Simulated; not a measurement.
## MgO (Fm-3m): V_O-Zn_Mg, q = −1

One charge state (−1) of a complex in MgO (Fm-3m), run in a cell of 54 host atoms with 1 site emptied and Zn put on another atom's site.

Calculated with an electronic-structure code; plane-wave PAW DFT, r2SCAN; relaxation and single points of a defect supercell at fixed charge in a uniform background.

## (1) Starting point

The cell holds 53 atoms: 26 Mg, 26 O and 1 Zn. Cell: a = 8.925 Å, b = 8.925 Å, c = 8.925 Å, α = 60.0°, β = 60.0°, γ = 60.0°. It derives from MgO (space group Fm-3m). Nearest the centre at fractional (0.417, 0.583, 0.583): Zn34 at 1.05 Å, Mg28 at 2.35 Å, Mg32 at 2.35 Å, O12 at 2.35 Å, Mg46 at 2.35 Å, Mg50 at 2.35 Å, O29 at 2.35 Å, O16 at 2.35 Å. The cell carries charge −1.

As a file:

```xyz
53
Lattice="0.0000 6.3112 6.3112 6.3112 0.0000 6.3112 6.3112 6.3112 0.0000" Properties=species:S:1:pos:R:3 pbc="T T T"
Mg    0.0000    0.0000    0.0000
O     2.1037    2.1037    2.1037
Mg    2.1037    2.1037    0.0000
O     4.2075    4.2075    2.1037
Mg    4.2075    4.2075    0.0000
O     6.3112    6.3112    2.1037
Mg    2.1037    0.0000    2.1037
O     4.2075    2.1037    4.2075
Mg    4.2075    2.1037    2.1037
O     6.3112    4.2075    4.2075
Mg    6.3112    4.2075    2.1037
O     8.4150    6.3112    4.2075
Mg    4.2075    0.0000    4.2075
O     6.3112    2.1037    6.3112
Mg    6.3112    2.1037    4.2075
O     8.4150    4.2075    6.3112
Mg    8.4150    4.2075    4.2075
O    10.5187    6.3112    6.3112
Mg    0.0000    2.1037    2.1037
O     2.1037    4.2075    4.2075
Mg    2.1037    4.2075    2.1037
O     4.2075    6.3112    4.2075
Mg    4.2075    6.3112    2.1037
O     6.3112    8.4150    4.2075
Mg    2.1037    2.1037    4.2075
O     4.2075    4.2075    6.3112
Mg    4.2075    4.2075    4.2075
Mg    6.3112    6.3112    4.2075
O     8.4150    8.4150    6.3112
Mg    4.2075    2.1037    6.3112
O     6.3112    4.2075    8.4150
Mg    6.3112    4.2075    6.3112
O     8.4150    6.3112    8.4150
Zn    8.4150    6.3112    6.3112
O    10.5187    8.4150    8.4150
Mg    0.0000    4.2075    4.2075
O     2.1037    6.3112    6.3112
Mg    2.1037    6.3112    4.2075
O     4.2075    8.4150    6.3112
Mg    4.2075    8.4150    4.2075
O     6.3112   10.5187    6.3112
Mg    2.1037    4.2075    6.3112
O     4.2075    6.3112    8.4150
Mg    4.2075    6.3112    6.3112
O     6.3112    8.4150    8.4150
Mg    6.3112    8.4150    6.3112
O     8.4150   10.5187    8.4150
Mg    4.2075    4.2075    8.4150
O     6.3112    6.3112   10.5187
Mg    6.3112    6.3112    8.4150
O     8.4150    8.4150   10.5187
Mg    8.4150    8.4150    8.4150
O    10.5187   10.5187   10.5187
```

Screening for the image-charge correction: ε∞ = 3.24, ε0 = 10.37, from a response run on this crystal (DFPT, PBEsol) at that run's own cell.

The cell's shortest repeat is 8.9 Å.

The run is spin-polarised, with the moment locked to 1 μB.

## (2) Relaxing the atoms, r2SCAN

Each atom starts 0.05 Å or so off its site in a random direction: a symmetric start keeps its symmetry, and would miss off-centre moves and Jahn–Teller distortions. Forces are taken at one point at (¼, ¼, ¼). The cell holds 1 electron more than the neutral one, with a uniform background that keeps it neutral on the whole. The electron count is odd, so at least one spin is unpaired; this run locks the moment at 1 μB.

qm1_M1.relax/input.yaml reads:

```yaml
crystal:
  lattice:
    - [0.0, 2.10374764, 2.10374764]
    - [2.10374764, 0.0, 2.10374764]
    - [2.10374764, 2.10374764, 0.0]
  atoms:
    - { symbol: Mg, position: [0.0, 0.0, 0.0] }
    - { symbol: O, position: [0.5, 0.5, 0.5] }
  supercell: [3, 3, 3]
  defects: [{ vacancy: 27 }, { substitution: { at: 34, symbol: Zn } }]
total_charge: -1
basis:
  ecutwfc: 500
  xc_grid: 2
hamiltonian:
  xc: r2scan
  pseudopotentials: { kind: paw, paw: { folder: soft_1 } }
kpoints:
  mp_grid: { grid: [1, 1, 1], shift: [0.25, 0.25, 0.25] }
magnetization:
  spin_polarized: true
  initial_magnetization: 1
  spin_locking: { lock_magnetization: hard }
scf:
  occupations: { method: fixed }
  max_iter: 60
output:
  forces: true
  charged_corrections:
    epsilon: 3.24
    static_epsilon: 10.37
    defect_position: [0.416667, 0.583333, 0.583333]
relax:
  f_tol: 0.02
  max_steps: 80
  random_displacement: { amplitude: 0.05, seed: 3537 }
checkpoint:
  write: "../qm1_M1.relax.run"
  compress: false
  write_wavefunctions: true
  write_every: 100000
```

Command:

```
dft run input.yaml --threads 4 --pin off --max-ram 15073MiB --backend cpu --events-out ev --progress --plain --runs-dir out
```

Numbers of over 12 decimals in the logs are rounded to 6 here.

The program printed:

```text
[... repeated set-up lines and file paths are left out, and long positions are rounded to six places ...]
Warning: This run holds its total moment fixed (magnetization.spin_locking.lock_magnetization: hard) and mixes its density by anderson or broyden (scf.mixing.algorithm, typed or taken by auto). [...]
Engine: dft, aarch64-unknown-linux-gnu
Pseudopotentials: kind: paw
Pseudopotential: Mg, paw, valence charge 10, recommended cutoff 500 eV (meta_gga), soft_1/Mg.paw
Pseudopotential: O, paw, valence charge 6, recommended cutoff 500 eV (meta_gga), soft_1/O.paw
Pseudopotential: Zn, paw, valence charge 12, recommended cutoff 500 eV (meta_gga), soft_1/Zn.paw
Functional definition: r2SCAN
  parameter k0 = 0.174
  parameter k1 = 0.065
  parameter a1 = 4.9479
  exchange = r2scan_x(k0 = k0, k1 = k1, a1 = a1)
  correlation = r2scan_c
Crystal: 53 atoms, lattice volume = 502.776 Å³
Basis set: ecut = 500 eV, 12675 PW (Γ), exchange–correlation on 144×144×144 points (8 copies of the dense FFT grid, shifted against one another)
Bands: 268, of which v1, the nominal top of the filled ones, is band 215 counted from 1 (214 counted from 0)
Symmetry: 1 space group operations
k-points: 1
Non-local potential: Mg, projectors of the file, l = 0: 3, l = 1: 2, l = 2: 1
Non-local potential: O, projectors of the file, l = 0: 2, l = 1: 2, l = 2: 1
Non-local potential: Zn, projectors of the file, l = 0: 2, l = 1: 2, l = 2: 3, l = 3: 1
PAW form: soft (Blöchl's): semilocal exchange-correlation on the pseudo side does not see the compensation charge
PAW frozen core: Mg, regenerated for the run's functional (the file was generated under x = pbe(κ = 0.804, μ = 0.219515), c = pbe(β = 0.066725))
PAW frozen core: O, regenerated for the run's functional (the file was generated under x = pbe(κ = 0.804, μ = 0.219515), c = pbe(β = 0.066725))
PAW frozen core: Zn, regenerated for the run's functional (the file was generated under x = pbe(κ = 0.804, μ = 0.219515), c = pbe(β = 0.066725))
PAW one-centre angular grid: Mg, 302 points (default); XC on 224 Gauss nodes
PAW one-centre angular grid: O, 302 points (default); XC on 160 Gauss nodes
PAW one-centre angular grid: Zn, 590 points (default); XC on 160 Gauss nodes
Initial density: superposition of atomic densities (chi_scale 0.1, normalization cell, long waves kept (reshape's long-wave potential 0.30 eV rms))
Starting moments: Σ|m| = 1 μB on 53 of 53 sites
Initial wavefunctions: pseudopotential atomic-orbital guess
Functional: x = r2scan, c = r2scan; τ floored in thin density (d = 2e-4 eV/Å³)
SCF iter   1: F=—  HF=-68253.188261 eV  |F-HF|=—  |Δ(HF+E_count)|=         —  Δρ=3.96e-2 (↑3.60e-2 ↓3.96e-2)  dr2=1.64e1  dr2_τ=4.13e-1  dr2_m=2.81e-2  M=1.000 μB ∫|m|=1.002 μB  β_m=1.20  ethr=3.10e-3  ⟨swp⟩=5.0  Hψ=1554  notcnv=0  defer=100
preconditioner: auto → Resta (q_TF=auto, 2.657 Å⁻¹)  ε∞=3.1  [insulator: Δε(μ)=0.640 eV  Ē_g=16.794 eV  n_scr=168 (ndim 8)  ℏωp=24.6 eV  f_vac=0.000  ε∞_Penn≈3.1]
spin=Collinear: Resta preconditioning applied to the charge; magnetization (m = ρ↑ − ρ↓) channel mixes plain (no charge-response kernel on spin).
SCF iter   2: F=—  HF=-68258.675408 eV  |F-HF|=—  |Δ(HF+E_count)|=    5.49e0  Δρ=2.60e-2 (↑2.60e-2 ↓2.54e-2)  dr2=8.50e0  dr2_τ=7.72e-2  dr2_m=1.76e-3  M=1.000 μB ∫|m|=1.054 μB  β_m=1.20  ethr=3.10e-3  ⟨swp⟩=2.0  Hψ=750  notcnv=0  defer=100  κ⁻¹=1.0e0(r=1)
SCF iter   3: F=—  HF=-68261.823691 eV  |F-HF|=—  |Δ(HF+E_count)|=    3.15e0  Δρ=9.57e-3 (↑8.73e-3 ↓9.57e-3)  dr2=1.20e0  dr2_τ=2.05e-2  dr2_m=6.31e-3  M=1.000 μB ∫|m|=1.100 μB  β_m=1.20  ethr=1.98e-3  ⟨swp⟩=2.5  Hψ=853  notcnv=0  defer=100  κ⁻¹=1.1e-1(r=2)
SCF iter   4: F=—  HF=-68262.796834 eV  |F-HF|=—  |Δ(HF+E_count)|=   9.73e-1  Δρ=4.06e-3 (↑3.82e-3 ↓4.06e-3)  dr2=1.84e-1  dr2_τ=2.90e-3  dr2_m=2.32e-3  M=1.000 μB ∫|m|=1.069 μB  β_m=1.20  ethr=2.81e-4  ⟨swp⟩=3.0  Hψ=926  notcnv=0  defer=102  κ⁻¹=1.3e-2(r=3)
SCF iter   5: F=—  HF=-68262.874076 eV  |F-HF|=—  |Δ(HF+E_count)|=   7.72e-2  Δρ=2.12e-3 (↑2.12e-3 ↓2.00e-3)  dr2=5.33e-2  dr2_τ=8.29e-4  dr2_m=7.61e-4  M=1.000 μB ∫|m|=1.042 μB  β_m=1.20  ethr=4.29e-5  ⟨swp⟩=3.5  Hψ=830  notcnv=0  defer=103  κ⁻¹=4.3e-3(r=4)
SCF iter   6: F=—  HF=-68262.904477 eV  |F-HF|=—  |Δ(HF+E_count)|=   3.04e-2  Δρ=7.47e-4 (↑6.99e-4 ↓7.47e-4)  dr2=5.77e-3  dr2_τ=1.08e-4  dr2_m=3.29e-4  M=1.000 μB ∫|m|=1.037 μB  β_m=1.20  ethr=1.24e-5  ⟨swp⟩=3.0  Hψ=873  notcnv=0  defer=103  κ⁻¹=1.3e-3(r=5)
SCF iter   7: F=—  HF=-68262.910376 eV  |F-HF|=—  |Δ(HF+E_count)|=   5.90e-3  Δρ=3.66e-4 (↑3.66e-4 ↓3.58e-4)  dr2=1.59e-3  dr2_τ=2.77e-5  dr2_m=2.25e-5  M=1.000 μB ∫|m|=1.041 μB  β_m=1.20  ethr=1.34e-6  ⟨swp⟩=3.0  Hψ=750  notcnv=0  defer=103  κ⁻¹=1.4e-4(r=6)
SCF iter   8: F=—  HF=-68262.912185 eV  |F-HF|=—  |Δ(HF+E_count)|=   1.81e-3  Δρ=1.67e-4 (↑1.65e-4 ↓1.67e-4)  dr2=3.88e-4  dr2_τ=6.87e-6  dr2_m=1.39e-6  M=1.000 μB ∫|m|=1.043 μB  β_m=1.20  ethr=3.72e-7  ⟨swp⟩=3.0  Hψ=828  notcnv=0  defer=103  κ⁻¹=1.4e-5(r=7)
SCF iter   9: F=—  HF=-68262.912692 eV  |F-HF|=—  |Δ(HF+E_count)|=   5.07e-4  Δρ=8.78e-5 (↑8.78e-5 ↓7.96e-5)  dr2=7.61e-5  dr2_τ=1.25e-6  dr2_m=1.23e-6  M=1.000 μB ∫|m|=1.043 μB  β_m=1.20  ethr=9.05e-8  ⟨swp⟩=2.0  Hψ=858  notcnv=0  defer=103  κ⁻¹=7.1e-6(r=8)
SCF iter  10: F=—  HF=-68262.912827 eV  |F-HF|=—  |Δ(HF+E_count)|=   1.35e-4  Δρ=3.43e-5 (↑3.05e-5 ↓3.43e-5)  dr2=1.14e-5  dr2_τ=1.26e-7  dr2_m=1.58e-7  M=1.000 μB ∫|m|=1.043 μB  β_m=1.20  ethr=1.77e-8  ⟨swp⟩=2.0  Hψ=658  notcnv=0  defer=103  κ⁻¹=1.1e-6(r=8)
SCF iter  11: F=—  HF=-68262.912832 eV  |F-HF|=—  |Δ(HF+E_count)|=   5.41e-6  Δρ=2.17e-5 (↑2.17e-5 ↓1.80e-5)  dr2=4.53e-6  dr2_τ=4.90e-8  dr2_m=4.49e-8  M=1.000 μB ∫|m|=1.043 μB  β_m=1.20  ethr=2.33e-9  ⟨swp⟩=4.0  Hψ=1377  notcnv=0  κ⁻¹=1.3e-6(r=8)
SCF iter  12: F=-68262.912833 eV  HF=-68262.912833 eV  |F-HF|=3.52e-7  |Δ(HF+E_count)|=   5.61e-7  Δρ=5.49e-6 (↑5.49e-6 ↓5.15e-6)  dr2=2.83e-7  dr2_τ=5.26e-9  dr2_m=2.44e-8  M=1.000 μB ∫|m|=1.043 μB  ethr=1.06e-9  ⟨swp⟩=4.0  Hψ=1191  notcnv=0
SCF 1 converged in 12 iterations: F = -68262.912833 eV  dr2 = 2.83e-7
  greatest PAW one-centre occupation: 1.000 electrons in one spin orbital (limit 2), on the Mg atom at site 37 (counted from 0), in its partial waves of l = 0
relax step   1: F+E_penalty+E_count = -68262.91283325 eV  Δ(F+E_penalty+E_count) = +0.000e0 eV  max|allowed force component| = 1.293e0 eV/Å  Δτ_max = 0.0000 Å  (12 SCF iters, dr2 threshold 1.00e-5 eV, accepted)
[... the SCF cycles and remarks between the steps are left out from here to the last step ...]
[...]
SCF iter   2: F=—  HF=-68264.382732 eV  |F-HF|=—  |Δ(HF+E_count)|=   2.30e-4  Δρ=1.57e-4 (↑1.57e-4 ↓1.50e-4)  dr2=2.93e-4  dr2_τ=5.35e-6  dr2_m=8.15e-7  M=1.000 μB ∫|m|=1.125 μB  β_m=1.20  ethr=1.27e-7  ⟨swp⟩=2.0  Hψ=892  notcnv=0  defer=103  κ⁻¹=1.0e0(r=1)
SCF iter   3: F=—  HF=-68264.382765 eV  |F-HF|=—  |Δ(HF+E_count)|=   3.28e-5  Δρ=9.44e-5 (↑8.99e-5 ↓9.44e-5)  dr2=1.11e-4  dr2_τ=1.89e-6  dr2_m=1.36e-7  M=1.000 μB ∫|m|=1.125 μB  β_m=1.20  ethr=6.83e-8  ⟨swp⟩=2.0  Hψ=580  notcnv=0  defer=99  κ⁻¹=3.7e-2(r=2)
SCF iter   4: F=—  HF=-68264.382805 eV  |F-HF|=—  |Δ(HF+E_count)|=   3.97e-5  Δρ=2.60e-5 (↑2.55e-5 ↓2.60e-5)  dr2=9.37e-6  dr2_τ=1.38e-7  dr2_m=2.77e-7  M=1.000 μB ∫|m|=1.125 μB  β_m=1.20  ethr=2.59e-8  ⟨swp⟩=2.0  Hψ=854  notcnv=0  defer=98  κ⁻¹=3.3e-3(r=3)
SCF iter   5: F=—  HF=-68264.383364 eV  |F-HF|=—  |Δ(HF+E_count)|=   5.60e-4  Δρ=1.24e-5 (↑1.24e-5 ↓1.24e-5)  dr2=2.92e-6  dr2_τ=2.99e-8  dr2_m=2.99e-8  M=1.000 μB ∫|m|=1.125 μB  β_m=1.20  ethr=2.18e-9  ⟨swp⟩=3.0  Hψ=614  notcnv=0  defer=98  κ⁻¹=8.5e-4(r=4)
SCF iter   6: F=—  HF=-68264.383365 eV  |F-HF|=—  |Δ(HF+E_count)|=   6.62e-7  Δρ=6.87e-6 (↑6.10e-6 ↓6.87e-6)  dr2=7.93e-7  dr2_τ=7.52e-9  dr2_m=1.87e-8  M=1.000 μB ∫|m|=1.125 μB  β_m=1.20  ethr=6.80e-10  ⟨swp⟩=2.0  Hψ=717  notcnv=0  defer=98  κ⁻¹=3.7e-4(r=5)
SCF iter   7: F=—  HF=-68264.383365 eV  |F-HF|=—  |Δ(HF+E_count)|=   3.07e-7  Δρ=3.13e-6 (↑3.13e-6 ↓2.71e-6)  dr2=1.11e-7  dr2_τ=1.94e-9  dr2_m=1.69e-9  M=1.000 μB ∫|m|=1.125 μB  β_m=1.20  ethr=1.85e-10  ⟨swp⟩=2.0  Hψ=727  notcnv=0  defer=98  κ⁻¹=4.7e-5(r=6)
SCF iter   8: F=-68264.383365 eV  HF=-68264.383365 eV  |F-HF|=9.17e-9  |Δ(HF+E_count)|=   4.63e-8  Δρ=1.56e-6 (↑1.46e-6 ↓1.56e-6)  dr2=2.94e-8  dr2_τ=5.20e-10  dr2_m=3.24e-10  M=1.000 μB ∫|m|=1.125 μB  ethr=2.33e-11  ⟨swp⟩=4.0  Hψ=1383  notcnv=0
SCF 8 converged in 8 iterations: F = -68264.383365 eV  dr2 = 2.94e-8
relax step   8: F+E_penalty+E_count = -68264.38336546 eV  Δ(F+E_penalty+E_count) = -9.628e-4 eV  max|allowed force component| = 1.997e-2 eV/Å  Δτ_max = 0.0079 Å  (8 SCF iters, accepted)
NSCF: frozen V_eff on 1 k-points
the band table was solved once a step of the walk had ended and its energy, with any forces and stress, was formed, with the checks that follow a solve (2171 applications of the Hamiltonian). They found nothing against the state; [...]
iter 1 solved again at ethr=6.83e-12 eV; its pass at ethr=3.10e-3 eV (dr2=2.93e-8 eV) is discarded
SCF iter   1: F=—  HF=-68264.383365 eV  |F-HF|=—  |Δ(HF+E_count)|=         —  Δρ=1.56e-6 (↑1.46e-6 ↓1.56e-6)  dr2=2.94e-8  dr2_τ=5.20e-10  dr2_m=3.23e-10  M=1.000 μB ∫|m|=1.125 μB  β_m=1.20  ethr=6.83e-12  ⟨swp⟩=1.0  Hψ=1494  notcnv=0
SCF iter   2: F=-68264.383365 eV  HF=-68264.383365 eV  |F-HF|=5.81e-9  |Δ(HF+E_count)|=   7.44e-9  Δρ=1.11e-6 (↑1.11e-6 ↓1.09e-6)  dr2=1.66e-8  dr2_τ=2.81e-10  dr2_m=3.09e-11  M=1.000 μB ∫|m|=1.125 μB  ethr=6.83e-12  ⟨swp⟩=3.0  Hψ=976  notcnv=0
SCF 9 converged in 2 iterations: F = -68264.383365 eV  dr2 = 1.66e-8
NSCF: frozen V_eff on 1 k-points
the band table was solved once a step of the walk had ended and its energy, with any forces and stress, was formed, with the checks that follow a solve (1574 applications of the Hamiltonian). They found nothing against the state; [...]
SCF converged after 2 iterations
Stability not checked: this state was not tested for a lower state beside it, because the mixer in use, unlike msr1, does not test its closes by its own steps (another_mixer; see scf.mixing.algorithm and scf.lower_state_search)
Magnetization: 1.0000 μB (215.0000 up, 214.0000 down)
Absolute magnetization: 1.1264 μB (∫|ρ↑−ρ↓|, with the PAW one-centre terms)
Spin contamination: 0.0087 ħ² per cell (⟨S²⟩ above its minimum at these occupations)
Per-site moments (μB) at R_I (Å): [(0.00181934, 0.831414), (0.000260893, 0.866963), (0.000646535, 0.829805), [... 50 left out ...]
Free energy (F): -68264.383365 eV
Harris-Foulkes:  -68264.383365 eV  (|F-HF|=5.81e-9)
Internal energy: -68264.383365 eV  (E = F + TS)
E sigma→0 (E₀):  -68264.383365 eV
Fermi energy:    13.143820 (↑ 13.143820, ↓ 9.633468) eV
--- Per-component energies (eV) ---
  E_band       = -8109.144052
  E_kinetic    = 6523.982574
  E_local      = -46163.718545  (includes V_loc(G=0)·N_el)
  E_nonlocal   = 7242.868825
  E_hartree    = 15461.846263
  E_xc         = -2645.569736
  E_vxc        = -3761.523726  (∫ρ·V_xc dr)
  E_paw        = -14114.515809  (= ΣΔE_a)
  E_vpaw       = -3113.735807  (= ΣTr[D̂ρ^β])
  E_aug_tail   = 0.007176  (compensation charges beyond the density's cutoff)
  E_vtau       = 239.284064  (kinetic-family band-sum trace: ∫τ·v_τ [+ j·A + Jᵃ·Aᵃ] dr)
  E_ewald      = -34567.589617
  E_core_change = -1.694496  (= ΣΔE_core)
  E_smearing   = -0.000000  (= −TS)
  E_closure    = -0.000000  (closes the sum)
  E_deformation_potential = -18.126379  (in the stress; not in F)
  Σ components = -68264.383365   (vs F -68264.383365, Δ=0.00e0)
--- Forces (eV/Å), atoms counted from 1 ---
  atom   1  Mg     0.00403285     0.00134906     0.00494750
  atom   2  O     -0.00102650    -0.00021055     0.00213570
  [... 9 atoms left out ...]
  atom  12  O      0.00170727     0.00724530     0.00242892
  [... 3 atoms left out ...]
  atom  16  O      0.00269471     0.00240675     0.00638430
  [... 8 atoms left out ...]
  atom  25  Mg     0.00461871    -0.01526379    -0.01801483
  [... 2 atoms left out ...]
  atom  28  Mg     0.01634419    -0.00712182    -0.01122060
  atom  29  O      0.00057250    -0.00675493     0.00256497
  [... 2 atoms left out ...]
  atom  32  Mg     0.01420935    -0.01205408    -0.00951671
  atom  33  O      0.00235715     0.00087203    -0.00662629
  atom  34  Zn    -0.00089755    -0.01651985    -0.02019547
  [... 11 atoms left out ...]
  atom  46  Mg    -0.01007764     0.00657357     0.00461297
  [... 3 atoms left out ...]
  atom  50  Mg    -0.01381801     0.00481389     0.00655244
  [... 3 atoms left out ...]
  max |Σ_I F_I| component: 2.29e-2 eV/Å
--- Charged-cell corrections in eV (Makov–Payne, q = -1.000 e, ε = 10.370) ---
  F (periodic)     = -68264.383365  (uncorrected; the corrections below are reported, never added to it)
  E_corr1          = +0.252188  (monopole, q²α_M/2εL)
  F Makov-Payne    = -68264.131177  (F + E_corr1; no measured alignment; for a localised charge, not one spread in a band: unchecked)
  no potential alignment in this run, which stands beside a crystal: run the host's input off dft write-host-input, and read the two finished runs by dft place-levels (neither reads a slab, a wire or a sheet, whose cell leaves a vacuum)
--- Band table (eV) ---
  k-point 0 ↑: bands = ["-67.4789", "-67.4777", "-67.4631", "-67.4617", [... 260 left out ...] "21.0708", "21.1655", "21.3204", "21.3538"]
  k-point 0 ↓: bands = ["-67.4785", "-67.4773", "-67.4628", "-67.4614", [... 260 left out ...] "21.1039", "21.2246", "21.3493", "21.3857"]
--- Relaxed structure (8 steps of the walk, 7 accepted, 0 SCFs on fresh bases) ---
  F+E_penalty+E_count = -68264.38336546 eV   max|allowed force component| = 1.997e-2 eV/Å
  atoms:
    - { symbol: Mg, position: [0.000566, -0.000166, 0.000101] }
    - { symbol: O, position: [0.165978, 0.167126, 0.167382] }
    [... 9 atoms left out ...]
    - { symbol: O, position: [0.156697, 0.493645, 0.841967] }
    [... 3 atoms left out ...]
    - { symbol: O, position: [0.156700, 0.841760, 0.493836] }
    [... 8 atoms left out ...]
    - { symbol: Mg, position: [0.333711, 0.336368, -0.001327] }
    [... 2 atoms left out ...]
    - { symbol: Mg, position: [0.330546, 0.330704, 0.668067] }
    - { symbol: O, position: [0.509500, 0.488186, 0.850738] }
    [... 2 atoms left out ...]
    - { symbol: Mg, position: [0.330565, 0.667854, 0.330936] }
    - { symbol: O, position: [0.509544, 0.850515, 0.488369] }
    - { symbol: Zn, position: [0.366859, 0.633417, 0.633595] }
    [... 11 atoms left out ...]
    - { symbol: Mg, position: [0.666503, 0.333281, 0.672864] }
    [... 3 atoms left out ...]
    - { symbol: Mg, position: [0.666486, 0.672660, 0.333540] }
    [... 3 atoms left out ...]
```

Run time: 3.3 min. Hardware: 4 threads of Arm Neoverse V2, shared host; peak memory 2.4 GiB; 13 min of CPU time.

Relaxation path:

| step | energy less that of the first step (eV) | largest force component (eV/Å) |
| --- | --- | --- |
| 1 | 0.0000 | 1.2928 |
| 2 | -0.6990 | 0.9680 |
| 3 | -1.3654 | 0.5810 |
| 4 | -1.4385 | 0.2834 |
| 5 | -1.4455 | 0.3250 |
| 6 | -1.4244 | 0.3287 |
| 7 | -1.4696 | 0.0550 |
| 8 | -1.4705 | 0.0200 |

Relaxation step 6 was tried and not accepted.

The atoms that moved most (Å, from the sites as typed, ahead of the random displacement):

| atom | dx | dy | dz | length |
| --- | --- | --- | --- | --- |
| Zn34 | -0.419 | 0.002 | 0.002 | 0.419 |
| O33 | 0.034 | -0.014 | 0.169 | 0.173 |
| O29 | 0.035 | 0.169 | -0.014 | 0.173 |
| O16 | 0.014 | -0.103 | -0.009 | 0.104 |
| O12 | 0.014 | -0.009 | -0.103 | 0.104 |
| O18 | 0.087 | -0.001 | -0.001 | 0.087 |
| Mg50 | 0.038 | -0.001 | 0.037 | 0.053 |
| Mg46 | 0.038 | 0.037 | -0.001 | 0.053 |

The largest force component ends at 0.0200 eV/Å, within the tolerance of 0.02 eV/Å. The energy fell by 1.47 eV, counted from the randomly displaced start.

The atoms nearest to the centre after the run:

| atom | distance (Å) |
| --- | --- |
| Zn34 | 0.633 |
| Mg50 | 2.368 |
| Mg46 | 2.369 |
| Mg32 | 2.385 |
| Mg28 | 2.386 |
| O16 | 2.450 |
| O12 | 2.451 |
| O33 | 2.519 |
| O29 | 2.520 |

(Continued in part 2 of 2.)

[Logs are printed without paths, hosts, clocks, repeated set-up lines and the standing remarks that a program may print on its own settings, such as how far it seeks lower states.]

[Hosts, paths, dates, database ids (printed as entryN), source tags and the programs' standing remarks are cut or masked in the printed files.]

[A defect's name tells the site on which it was built; relaxed atoms can leave that site.]

[For some hosts the program warned that the k-mesh of the response run may be too coarse for force constants and the static dielectric constant; such warnings are not shown here.]
